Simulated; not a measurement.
# Angle-resolved view of the (001) face of ScSi2 (slab Sc3Si4), part 2 of 2

Wanted: the bands by layer, the work function or ionisation potential, and valence spectra of the (001) face of ScSi2 (slab Sc3Si4).

DFT, PBE, plane-wave PAW, default files, scalar-relativistic.

So far, work function, upper face (eV): step 3 (relaxing the atoms) 3.82.

## Step 4: Bands by layer (continued)

Simulated valence spectra by photon energy, shown to 13 eV, since a deeper line would dwarf them at some energies; the 100 % can be that line's tail at the edge; this run's widths, added to any smearing of the DOS itself: Gaussian 0.6 eV, Lorentzian 0.05 eV plus 0.05 an eV of depth. Intensity against binding energy, zero at the Fermi level; values in % of the maximum within 13 eV:

| binding energy (eV) | 21.2 eV | 60 eV | 100 eV | 1486.7 eV | 9251.7 eV |
| --- | --- | --- | --- | --- | --- |
| -1.0 | 1.17 | 1.23 | 1.38 | 2.72 | 1.73 |
| -0.5 | 6.41 | 6.47 | 6.53 | 6.35 | 4.69 |
| 0.0 | 60.8 | 61.0 | 60.2 | 48.5 | 43.1 |
| 0.5 | 98.9 | 98.8 | 99.0 | 99.4 | 99.2 |
| 1.0 | 76.6 | 73.9 | 74.9 | 63.6 | 51.4 |
| 1.5 | 68.7 | 65.5 | 66.8 | 49.7 | 31.3 |
| 2.0 | 70.9 | 67.8 | 69.9 | 55.6 | 34.4 |
| 2.5 | 38.3 | 36.9 | 39.1 | 34.6 | 17.7 |
| 3.0 | 28.1 | 28.0 | 31.5 | 32.9 | 12.3 |
| 3.5 | 27.0 | 28.8 | 34.1 | 43.7 | 16.1 |
| 4.0 | 23.0 | 26.8 | 33.2 | 51.7 | 21.4 |
| 4.5 | 21.4 | 26.4 | 33.4 | 59.4 | 28.8 |
| 5.0 | 19.5 | 24.4 | 31.3 | 60.9 | 33.1 |
| 5.5 | 14.1 | 18.1 | 23.5 | 51.3 | 31.4 |
| 6.0 | 11.5 | 15.1 | 20.0 | 48.6 | 32.5 |
| 6.5 | 8.75 | 11.7 | 15.7 | 42.5 | 30.9 |
| 7.0 | 6.58 | 8.79 | 11.7 | 36.6 | 29.4 |
| 7.5 | 5.37 | 7.20 | 9.60 | 35.0 | 30.7 |
| 8.0 | 5.47 | 7.46 | 9.98 | 39.9 | 36.6 |
| 8.5 | 6.02 | 8.39 | 11.3 | 48.2 | 45.6 |
| 9.0 | 6.31 | 8.96 | 12.2 | 54.3 | 52.4 |
| 9.5 | 4.88 | 7.04 | 9.62 | 45.2 | 44.1 |
| 10.0 | 3.56 | 5.36 | 7.35 | 38.3 | 38.5 |
| 10.5 | 4.63 | 7.37 | 10.1 | 56.4 | 59.3 |
| 11.0 | 4.70 | 9.36 | 12.8 | 75.9 | 81.6 |
| 11.5 | - | 8.61 | 12.0 | 76.4 | 83.3 |
| 12.0 | - | 7.28 | 10.5 | 72.9 | 80.9 |
| 12.5 | - | 5.98 | 8.89 | 69.0 | 77.9 |

Maxima picked by a test of local sharpness, so broad peaks and shoulders can be missing; peaks within 0.45 eV of a curve's cut are left out. Valence peaks, by row:

| photon energy (eV) | binding energy (eV) | height (% of the maximum within 13 eV) | main shell | its share (%) |
| --- | --- | --- | --- | --- |
| 21.2 | 3.2 | 28.47 | Sc 3d | 89.06 |
| 21.2 | 1.8 | 75.37 | Sc 3d | 96.82 |
| 21.2 | 0.45 | 100 | Sc 3d | 96.91 |
| 60 | 28.5 | 52.21 | Sc 3p | 98.95 |
| 60 | 11.1 | 9.411 | Sc 3d | 43.86 |
| 60 | 8.9 | 9.004 | Sc 3d | 45.16 |
| 60 | 3.3 | 29.15 | Sc 3d | 74.1 |
| 60 | 1.8 | 71.9 | Sc 3d | 92.62 |
| 60 | 0.4 | 100 | Sc 3d | 93.71 |
| 100 | 28.5 | 191.7 | Sc 3p | 99.6 |
| 100 | 11.1 | 12.95 | Si 3s | 41.27 |
| 100 | 8.95 | 12.23 | Si 3p | 37.97 |
| 100 | 3.45 | 34.1 | Sc 3d | 59.89 |
| 100 | 1.85 | 73.69 | Sc 3d | 87.96 |
| 100 | 0.45 | 100 | Sc 3d | 89.47 |
| 1487 | 28.5 | 1851 | Sc 3p | 99.87 |
| 1487 | 11.2 | 77.95 | Si 3s | 82.62 |
| 1487 | 9 | 54.43 | Si 3s | 71.08 |
| 1487 | 4.8 | 62.4 | Si 3p | 66.07 |
| 1487 | 1.85 | 57.38 | Sc 3d | 31.44 |
| 1487 | 0.5 | 100 | Sc 4s | 32.65 |
| 9252 | 28.5 | 828.7 | Sc 3p | 99.78 |
| 9252 | 11.25 | 84.35 | Si 3s | 92.45 |
| 9252 | 9 | 52.5 | Si 3s | 89.29 |
| 9252 | 5.85 | 32.77 | Si 3s | 54.99 |
| 9252 | 4.95 | 33.25 | Si 3s | 38.76 |
| 9252 | 1.85 | 36.06 | Si 3s | 43.87 |
| 9252 | 0.5 | 100 | Sc 4s | 60.48 |

The planar mean, electrostatic potential oscillates, so the rows of the table below give means over windows of 2.03 Å about each position, cut where the curve ends. Its maxima inside the range that stand out by 2 % of the span (Å: eV): 8.0: -4.72, 10.0: -3.56, 11.7: -3.56, 13.8: -4.72. Its minima: 7.1: -10.5, 9.0: -19.4, 10.9: -10.4, 12.8: -19.4, 14.6: -10.5.

From the Fermi level. Planar mean, electrostatic potential against z; means over each step:

| z (Å) | planar mean, electrostatic potential (eV) |
| --- | --- |
| 1.01 | 3.82 |
| 3.04 | 3.81 |
| 5.08 | 2.80 |
| 7.11 | -6.29 |
| 9.14 | -11.5 |
| 11.17 | -6.80 |
| 13.20 | -11.7 |
| 15.23 | -4.25 |
| 17.26 | 3.48 |
| 19.29 | 3.82 |
| 21.32 | 3.82 |

The intensity has structure finer than the step of the table below, so its rows give means over 1 eV, whole bins alone (the curve runs from -30.0 to 1.43 eV). Peaks (eV: height): Sc L-alpha -1.8: 78.6, -0.4: 99.9; Si K-beta -4.7: 100.0; Si K-beta, E along x -4.9: 91.4, -0.7: 28.7; Si K-beta, E along y -4.9: 91.4, -0.7: 28.7; Si K-beta, E along z -3.9: 154.

Shapes are the site's partial DOS without matrix elements, which overweights lines from ligand s bands. Table of intensity by emission energy less the core level's binding energy, zero at the Fermi level; means over each step; values in % of the unpolarised maximum:

| emission energy less the core level's binding energy (eV) | Sc L-alpha | Si K-beta | Si K-beta, E along x | Si K-beta, E along y | Si K-beta, E along z | Si L2,3 |
| --- | --- | --- | --- | --- | --- | --- |
| -29 | 0.156 | 2.16 | 1.95 | 1.95 | 2.60 | 1.17 |
| -28 | 0.164 | 2.30 | 2.04 | 2.04 | 2.83 | 1.20 |
| -27 | 0.0788 | 1.07 | 0.964 | 0.964 | 1.28 | 0.504 |
| -26 | 0.0524 | 0.559 | 0.528 | 0.528 | 0.622 | 0.321 |
| -25 | 0.0467 | 0.398 | 0.394 | 0.394 | 0.407 | 0.288 |
| -24 | 0.0470 | 0.344 | 0.354 | 0.354 | 0.324 | 0.300 |
| -23 | 0.0501 | 0.333 | 0.354 | 0.354 | 0.291 | 0.334 |
| -22 | 0.0551 | 0.346 | 0.378 | 0.378 | 0.283 | 0.389 |
| -21 | 0.0620 | 0.377 | 0.420 | 0.420 | 0.291 | 0.468 |
| -20 | 0.0712 | 0.426 | 0.484 | 0.484 | 0.309 | 0.582 |
| -19 | 0.0836 | 0.497 | 0.576 | 0.576 | 0.338 | 0.752 |
| -18 | 0.101 | 0.600 | 0.710 | 0.710 | 0.379 | 1.02 |
| -17 | 0.126 | 0.753 | 0.913 | 0.913 | 0.433 | 1.48 |
| -16 | 0.166 | 1.00 | 1.25 | 1.25 | 0.507 | 2.39 |
| -15 | 0.243 | 1.48 | 1.92 | 1.92 | 0.612 | 4.79 |
| -14 | 0.473 | 2.81 | 3.81 | 3.81 | 0.794 | 18.2 |
| -13 | 1.38 | 7.08 | 10.1 | 10.1 | 1.11 | 67.6 |
| -12 | 3.08 | 13.4 | 19.5 | 19.5 | 1.40 | 88.2 |
| -11 | 4.58 | 17.2 | 25.0 | 25.0 | 1.73 | 89.9 |
| -10 | 3.26 | 16.4 | 23.5 | 23.5 | 2.25 | 43.7 |
| -9 | 4.56 | 25.9 | 37.2 | 37.2 | 3.43 | 55.7 |
| -8 | 4.35 | 26.3 | 36.3 | 36.3 | 6.38 | 39.3 |
| -7 | 5.17 | 37.7 | 46.2 | 46.2 | 20.6 | 26.4 |
| -6 | 8.58 | 64.3 | 69.3 | 69.3 | 54.3 | 21.6 |
| -5 | 14.6 | 92.0 | 86.3 | 86.3 | 104 | 15.2 |
| -4 | 19.6 | 90.8 | 61.9 | 61.9 | 149 | 5.63 |
| -3 | 27.8 | 56.4 | 24.6 | 24.6 | 120 | 3.09 |
| -2 | 63.5 | 40.3 | 18.9 | 18.9 | 83.3 | 17.4 |
| -1 | 75.0 | 32.0 | 25.3 | 25.3 | 45.2 | 25.0 |
| 0 | 56.4 | 17.5 | 15.7 | 15.7 | 20.2 | 19.5 |

The spectra weight each projected shell by its atomic cross section (Dirac–Hartree–Slater) and angular factor, for unpolarised light with the analyser at 45° from the beam. Broadening, on top of any smearing of the DOS itself: a Gaussian of 0.6 eV and a Lorentzian of 0.05 eV plus 0.05 times the binding energy (full widths), Fermi edge at 20 K. Each atom is damped by exp[−depth/(λ cos θ)], θ = 30° from the normal, λ from the universal curve. Curves are cut 10 eV under the photon energy, above any shell that the free atom's threshold puts out of reach, or at the lower edge of the window: 11.2 eV at 21.2 eV, 30 eV at 60 eV, 30 eV at 100 eV, 30 eV at 1486.7 eV and 30 eV at 9251.7 eV. A star in tables and legends marks shells that hold the states left over by the projection (1.2 % of the filled ones), a stand-in for orbitals that the files don't project on. Dipole terms alone, which is rough above 3 keV; no background, satellites or final-state effects.

Share of each shell in the spectrum's area (%), by photon energy:

| shell | 21.2 eV | 60 eV | 100 eV | 1486.7 eV | 9251.7 eV |
| --- | --- | --- | --- | --- | --- |
| Sc 4s | 0.5 | 0.7 | 0.6 | 1.3 | 4.8 |
| Sc 3p | 0.0 | 25.0 | 52.3 | 85.1 | 74.5 |
| Sc 3d | 90.5 | 57.9 | 31.9 | 1.5 | 0.2 |
| Si 3s | 1.2 | 4.1 | 3.9 | 7.7 | 18.3 |
| Si 3p | 7.6 | 12.3 | 11.3 | 4.3 | 2.1 |

Cross sections used, in Mb an electron:

| shell | 21.2 eV | 60 eV | 100 eV | 1486.7 eV | 9251.7 eV |
| --- | --- | --- | --- | --- | --- |
| Sc 4s | 0.085 | 0.041 | 0.021 | 2.0e-4 | 2.8e-6 |
| Sc 3p | - | 0.15 | 0.22 | 0.0015 | 4.4e-6 |
| Sc 3d | 3.1 | 1.0 | 0.33 | 5.7e-5 | 2.4e-8 |
| Si 3s | 0.13 | 0.15 | 0.076 | 5.3e-4 | 4.8e-6 |
| Si 3p | 0.15 | 0.13 | 0.070 | 8.8e-5 | 1.4e-7 |

Regions along c: top from 12.3 to 18.7 Å, middle from 9.9 to 11.8 Å.

States with weight above 0.08 nearest the zero at K of the zone, within the window kept, -7.9 to 1.4 eV (levels that the program groups as degenerate share a row):

| E (eV) | weight, total | weight, top | weight, middle |
| --- | --- | --- | --- |
| -7.17 | 1.00 | 0.38 | 0.08 |
| -6.69 | 1.00 | 0.41 | 0.04 |
| -3.38 | 2.00 | 0.50 | 0.70 |
| -2.64 | 2.00 | 0.60 | 0.45 |
| 0.14 | 2.00 | 0.91 | 0.16 |
| 0.38 | 2.00 | 0.96 | 0.05 |
| 1.30 | 1.00 | 0.34 | 0.24 |

States with weight above 0.08 nearest the zero at Γ of the zone, within the window kept, -7.9 to 1.4 eV (levels that the program groups as degenerate share a row):

| E (eV) | weight, total | weight, top | weight, middle |
| --- | --- | --- | --- |
| -5.20 | 1.00 | 0.36 | 0.11 |
| -3.33 | 2.00 | 0.73 | 0.27 |
| -2.95 | 2.00 | 0.85 | 0.06 |
| -2.18 | 1.00 | 0.35 | 0.28 |
| -0.96 | 2.00 | 0.63 | 0.48 |
| -0.64 | 1.00 | 0.43 | 0.07 |
| -0.23 | 2.00 | 0.91 | 0.05 |
| -0.07 | 1.00 | 0.44 | 0.09 |
| 0.49 | 1.00 | 0.46 | 0.04 |
| 0.50 | 2.00 | 0.55 | 0.81 |

States with weight above 0.08 nearest the zero at M of the zone, within the window kept, -7.9 to 1.4 eV (levels that the program groups as degenerate share a row):

| E (eV) | weight, total | weight, top | weight, middle |
| --- | --- | --- | --- |
| -4.68 | 1.00 | 0.41 | 0.06 |
| -3.97 | 1.00 | 0.26 | 0.32 |
| -3.41 | 1.00 | 0.29 | 0.24 |
| -3.32 | 1.00 | 0.24 | 0.40 |
| -2.44 | 1.00 | 0.34 | 0.18 |
| -2.26 | 1.00 | 0.44 | 0.04 |
| -0.66 | 1.00 | 0.34 | 0.11 |
| 0.43 | 1.00 | 0.50 | 0.01 |
| 0.45 | 1.00 | 0.50 | 0.01 |
| 0.98 | 1.00 | 0.27 | 0.37 |

The largest force component on a free atom is 0.004 eV/Å, so the atoms are at rest for these settings too. At the Fermi level the DOS is 5.06 states/eV a cell, and on the broadened curves Sc 3d holds 65 % of the total there.

## Step 5: Before relaxation

The unrelaxed cell shows how much of the result comes from relaxation.

File input.yaml:

```yaml
crystal:
  lattice:
    - [3.66, 0.0, 0.0]
    - [-1.83, 3.1696529779, 0.0]
    - [0.0, 0.0, 21.74]
  atoms:
    - { symbol: Sc, position: [0.0, 0.0, 0.678012879] }
    - { symbol: Si, position: [0.333333333, 0.666666667, 0.58900644] }
    - { symbol: Si, position: [0.666666667, 0.333333333, 0.58900644] }
    - { symbol: Sc, position: [0.0, 0.0, 0.5] }
    - { symbol: Si, position: [0.333333333, 0.666666667, 0.41099356] }
    - { symbol: Si, position: [0.666666667, 0.333333333, 0.41099356] }
    - { symbol: Sc, position: [0.0, 0.0, 0.321987121] }
kpoints:
  mp_grid: { grid: [12, 12, 1] }
scf:
  occupations: { method: fermi_dirac, width: 0.05 }
  n_extra_bands: 8
hamiltonian:
  xc: pbe
  pseudopotentials: { kind: paw }
output:
  forces: true
  write_potential: true
  volumetric_format: []
  efg: { contact_densities: true }
  dos:
    projected: true
    de: 0.05
    e_range: [-30, 12]
    method: { smearing: { sigma: 0.15, scheme: gaussian } }
  eigenstates:
    kpoints:
      - [0.33333333, 0.33333333, 0.0]
      - [0.31666667, 0.31666667, 0.0]
      - [0.3, 0.3, 0.0]
      - [0.28333333, 0.28333333, 0.0]
      - [0.26666667, 0.26666667, 0.0]
      - [0.25, 0.25, 0.0]
      # [... 40 more points ...]
      - [0.36666667, 0.26666667, 0.0]
      - [0.35, 0.3, 0.0]
    e_range: [-8.0, 4.0]
    unfold:
      supercell_matrix: [[1, 0, 0], [0, 1, 0], [0, 0, 1]]
      layers:
        axis: 3
        edges: [0.137994, 0.433245, 0.455497, 0.544503, 0.566755, 0.862006]
```

Run with:

```
$ dft run input.yaml --threads 2 --pin off --max-ram 4096MiB --backend cpu --events-out ev --progress --plain --runs-dir out
```

Run time: 19 s. Hardware: 2 threads of Arm Neoverse V1, shared host; peak memory 0.6 GiB.

This step gave:

```yaml
free_energy: -8949.9474 eV
energy_at_zero_smearing: -8949.9269 eV
smearing_term_ts: 0.04102 eV
fermi_energy: 3.523 eV
share_of_occupied_states_in_no_projected_shell: 0.0127 of the occupied states in the window
dos_at_the_fermi_level: 5.215 states/eV/cell
work_function_upper_face: 3.817 eV
work_function_lower_face: 3.817 eV
```

A(k,E), total over k along the path and E. Zero: Fermi level.

Ten even steps from '_' (0.0 eV⁻¹) to '@' (7.5 eV⁻¹), each cell a mean:
```
==--::::__..==%%++--##%%##%%##****@@%%**++**++====--::======
..::::..==------##@@++......--%%####++==::----------==::....
**++==++------....--##@@%%@@%%==**==::::::--++++++****##****
++**##++==++==++::::--==%%++==++..______::--______..--..==++
____..------==++##@@**--..--++::--::::==::______....__::____
________::----++++++++####%%**##++====....::--::..__..______
________::::--::________________--++--______________..______
______::....::::..________________..::==--..______::________
____::__....____..::::::..::::::::::::::--====--++--::::____
--::__::______________......____________::....::________::==
::----________________==++++..____________::::________::--::
++::::..__________..++**++****--____________::++++++++==--++
__::....::______..==--..____----++::____..--::......::--::__
____..____::::..==::..______..::__--++++::__::--::..________
______....__::**..::__________::::::::--++%%==--..__________
________....==..==--::::..::::--==______::__..::==__________
__________++::__--______..______::..__::__________--________
______..--....**__________________==::____________..--______
____::--..__::::::::__________..::::::______________::--____
::::--______--____..::::--::::..____--________________::::::
::::______--__________________________::________________::::
________::::__________________________::..__________________
```
Columns: k along the path (Å⁻¹) from 0 to 2.71; rows upwards: E (eV) from -7.7 to 1.40.

Peaks of A(k,E) at the labelled points: for each region the eleven nearest the zero at most, each over 6 % of that point's highest, and the highest may be left out; weight and spread sum the levels within three half widths or 0.3 eV, so near peaks share levels. Peaks of the spectral function, the first 40 of 71 rows:

| point | weight on | E (eV) | A (1/eV) | weight near the peak | rms spread of levels (eV) |
| --- | --- | --- | --- | --- | --- |
| K | total | -7.22 | 6.205 | 1 | 0 |
| K | total | -6.74 | 6.429 | 1 | 0 |
| K | total | -3.42 | 12.74 | 2 | 0 |
| K | total | -2.7 | 12.79 | 2 | 0 |
| K | total | 0.14 | 13.65 | 4 | 0.093 |
| K | total | 0.32 | 13.56 | 4 | 0.093 |
| K | total | 1.1 | 6.801 | 1 | 0 |
| K | top | -7.22 | 2.357 | 0.38 | 0 |
| K | top | -6.74 | 2.644 | 0.412 | 0 |
| K | top | -3.42 | 3.256 | 0.51 | 0 |
| K | top | -2.7 | 3.911 | 0.612 | 0 |
| K | top | 0.14 | 6.293 | 1.89 | 0.093 |
| K | top | 0.32 | 6.544 | 1.89 | 0.093 |
| K | top | 1.1 | 2.293 | 0.335 | 0 |
| K | middle | -7.22 | 0.463 | 0.075 | 0 |
| K | middle | -3.42 | 4.404 | 0.693 | 0 |
| K | middle | -2.7 | 2.799 | 0.437 | 0 |
| K | middle | 0.14 | 0.936 | 0.183 | 0.077 |
| K | middle | 0.32 | 0.343 | 0.183 | 0.077 |
| K | middle | 1.1 | 1.509 | 0.223 | 0 |
| Γ | total | -6.76 | 6.372 | 1 | 0 |
| Γ | total | -5.24 | 6.394 | 1 | 0 |
| Γ | total | -3.28 | 12.72 | 2 | 0 |
| Γ | total | -2.86 | 12.53 | 2 | 0 |
| Γ | total | -2.32 | 6.556 | 1 | 0 |
| Γ | total | -0.86 | 14.31 | 3 | 0.043 |
| Γ | total | -0.06 | 17.72 | 3 | 0.015 |
| Γ | total | 0.36 | 8.097 | 3 | 0.068 |
| Γ | total | 0.5 | 13.64 | 3 | 0.068 |
| Γ | total | 1.24 | 17.36 | 3 | 0.017 |
| Γ | top | -6.76 | 1.678 | 0.263 | 0 |
| Γ | top | -5.24 | 2.282 | 0.357 | 0 |
| Γ | top | -3.28 | 4.528 | 0.71 | 0 |
| Γ | top | -2.86 | 5.272 | 0.844 | 0 |
| Γ | top | -2.32 | 2.392 | 0.364 | 0 |
| Γ | top | -0.94 | 3.695 | 1.021 | 0.045 |
| Γ | top | -0.86 | 4.437 | 1.021 | 0.045 |
| Γ | top | -0.06 | 7.865 | 1.329 | 0.015 |
| Γ | top | 0.36 | 3.616 | 1.085 | 0.072 |
| Γ | top | 0.5 | 4.289 | 1.085 | 0.072 |

The planar mean, electrostatic potential oscillates, so the rows of the table below give means over windows of 2.17 Å about each position, cut where the curve ends. Its maxima inside the range that stand out by 2 % of the span (Å: eV): 7.8: -3.60, 10.0: -3.61, 11.7: -3.61, 13.9: -3.60. Its minima: 7.0: -10.6, 9.0: -19.4, 10.9: -10.5, 12.8: -19.4, 14.8: -10.6.

From the Fermi level. The planar mean, electrostatic potential by z; means over each step:

| z (Å) | planar mean, electrostatic potential (eV) |
| --- | --- |
| 1.08 | 3.82 |
| 3.25 | 3.78 |
| 5.42 | 1.21 |
| 7.59 | -8.09 |
| 9.77 | -10.4 |
| 11.93 | -10.2 |
| 14.11 | -8.29 |
| 16.27 | 1.02 |
| 18.45 | 3.77 |
| 20.62 | 3.82 |

Levels are drawn here with a half width of 0.05 eV, so heights of A(k,E) don't compare between steps with other widths.

The two runs compared:

| quantity | this run | base run | difference |
| --- | --- | --- | --- |
| work function, upper face (eV) | 3.8168 | 3.8236 | -0.00680 |
| work function, lower face (eV) | 3.8168 | 3.8236 | -0.00680 |
| DOS at the Fermi level (states/eV/cell) | 5.2147 | 5.0601 | 0.155 |

## Step 6: Results

| Item | Value |
| --- | --- |
| work function | 3.82 eV |
| states held at the top | -0.23 eV at Γ (45 % on each face); 0.38 eV at K (48 % on each face); 0.43 eV at M (50 % on each face); 0.45 eV at M (50 % on each face) |
| Sc 3d centre of the filled part above −10 eV, from the plotted curve, layer 1 | -1.92 eV |
| Sc 3d centre of the filled part above −10 eV, from the plotted curve, layer 3 | -2.61 eV |

The Fermi level of the (001) face of ScSi2 (slab Sc3Si4) lies 3.82 eV below the vacuum. 7 levels of weight over 0.3 between −3.0 and 1.4 eV at the labelled points keep to the outer layers (over 36 % in the top region, under 6 % in the middle), as surface states do (in so thin a slab a quantum-well level with a node in the middle can look the same); of these the nearest to the zero is at -0.23 eV (Γ). At 21.2 eV the valence spectrum has its highest listed peaks within 10.8 eV at 0.5 eV (Sc 3d), 1.8 eV (Sc 3d) and 3.2 eV (Sc 3d). At 1486.7 eV the valence spectrum has its highest listed peaks within 13 eV at 0.5 eV (mixed, Sc 4s leading), 1.9 eV (mixed, Sc 3d leading), 4.8 eV (Si 3p), 9.0 eV (Si 3s) and 11.2 eV (Si 3s), and the deeper Sc 3p line at 28.5 eV is higher still (without the spin–orbit splitting that a measurement shows). The shell named is the one with most of the intensity, cross sections included, not always the one with most states there. In the main run, from 1486.7 eV towards hard X-rays the Si 3s share grows by 11 points, as its cross section falls more slowly with photon energy than those of the shells it gains on. With the starting positions, the work function stays within 0.02 eV. Small or evenly spaced maxima in the DOS and spectra can be ripples of the k-mesh or the slab's few quantum-well levels. The slab's own atoms span 7.5 Å, so bulk bands appear as a few quantum-well levels, and states of the two faces can mix.

[Logs are printed without paths, hosts, clocks, repeated set-up lines and the standing remarks that a program may print on its own settings, such as how far it seeks lower states.]

[Hosts, paths, dates, database ids (printed as entryN), source tags and the programs' standing remarks are cut or masked in the printed files.]

[Maps of the electrostatic potential energy from the program leave out the sawtooth potential of an applied field or a dipole correction, so their vacuum need not be flat; work functions include it.]
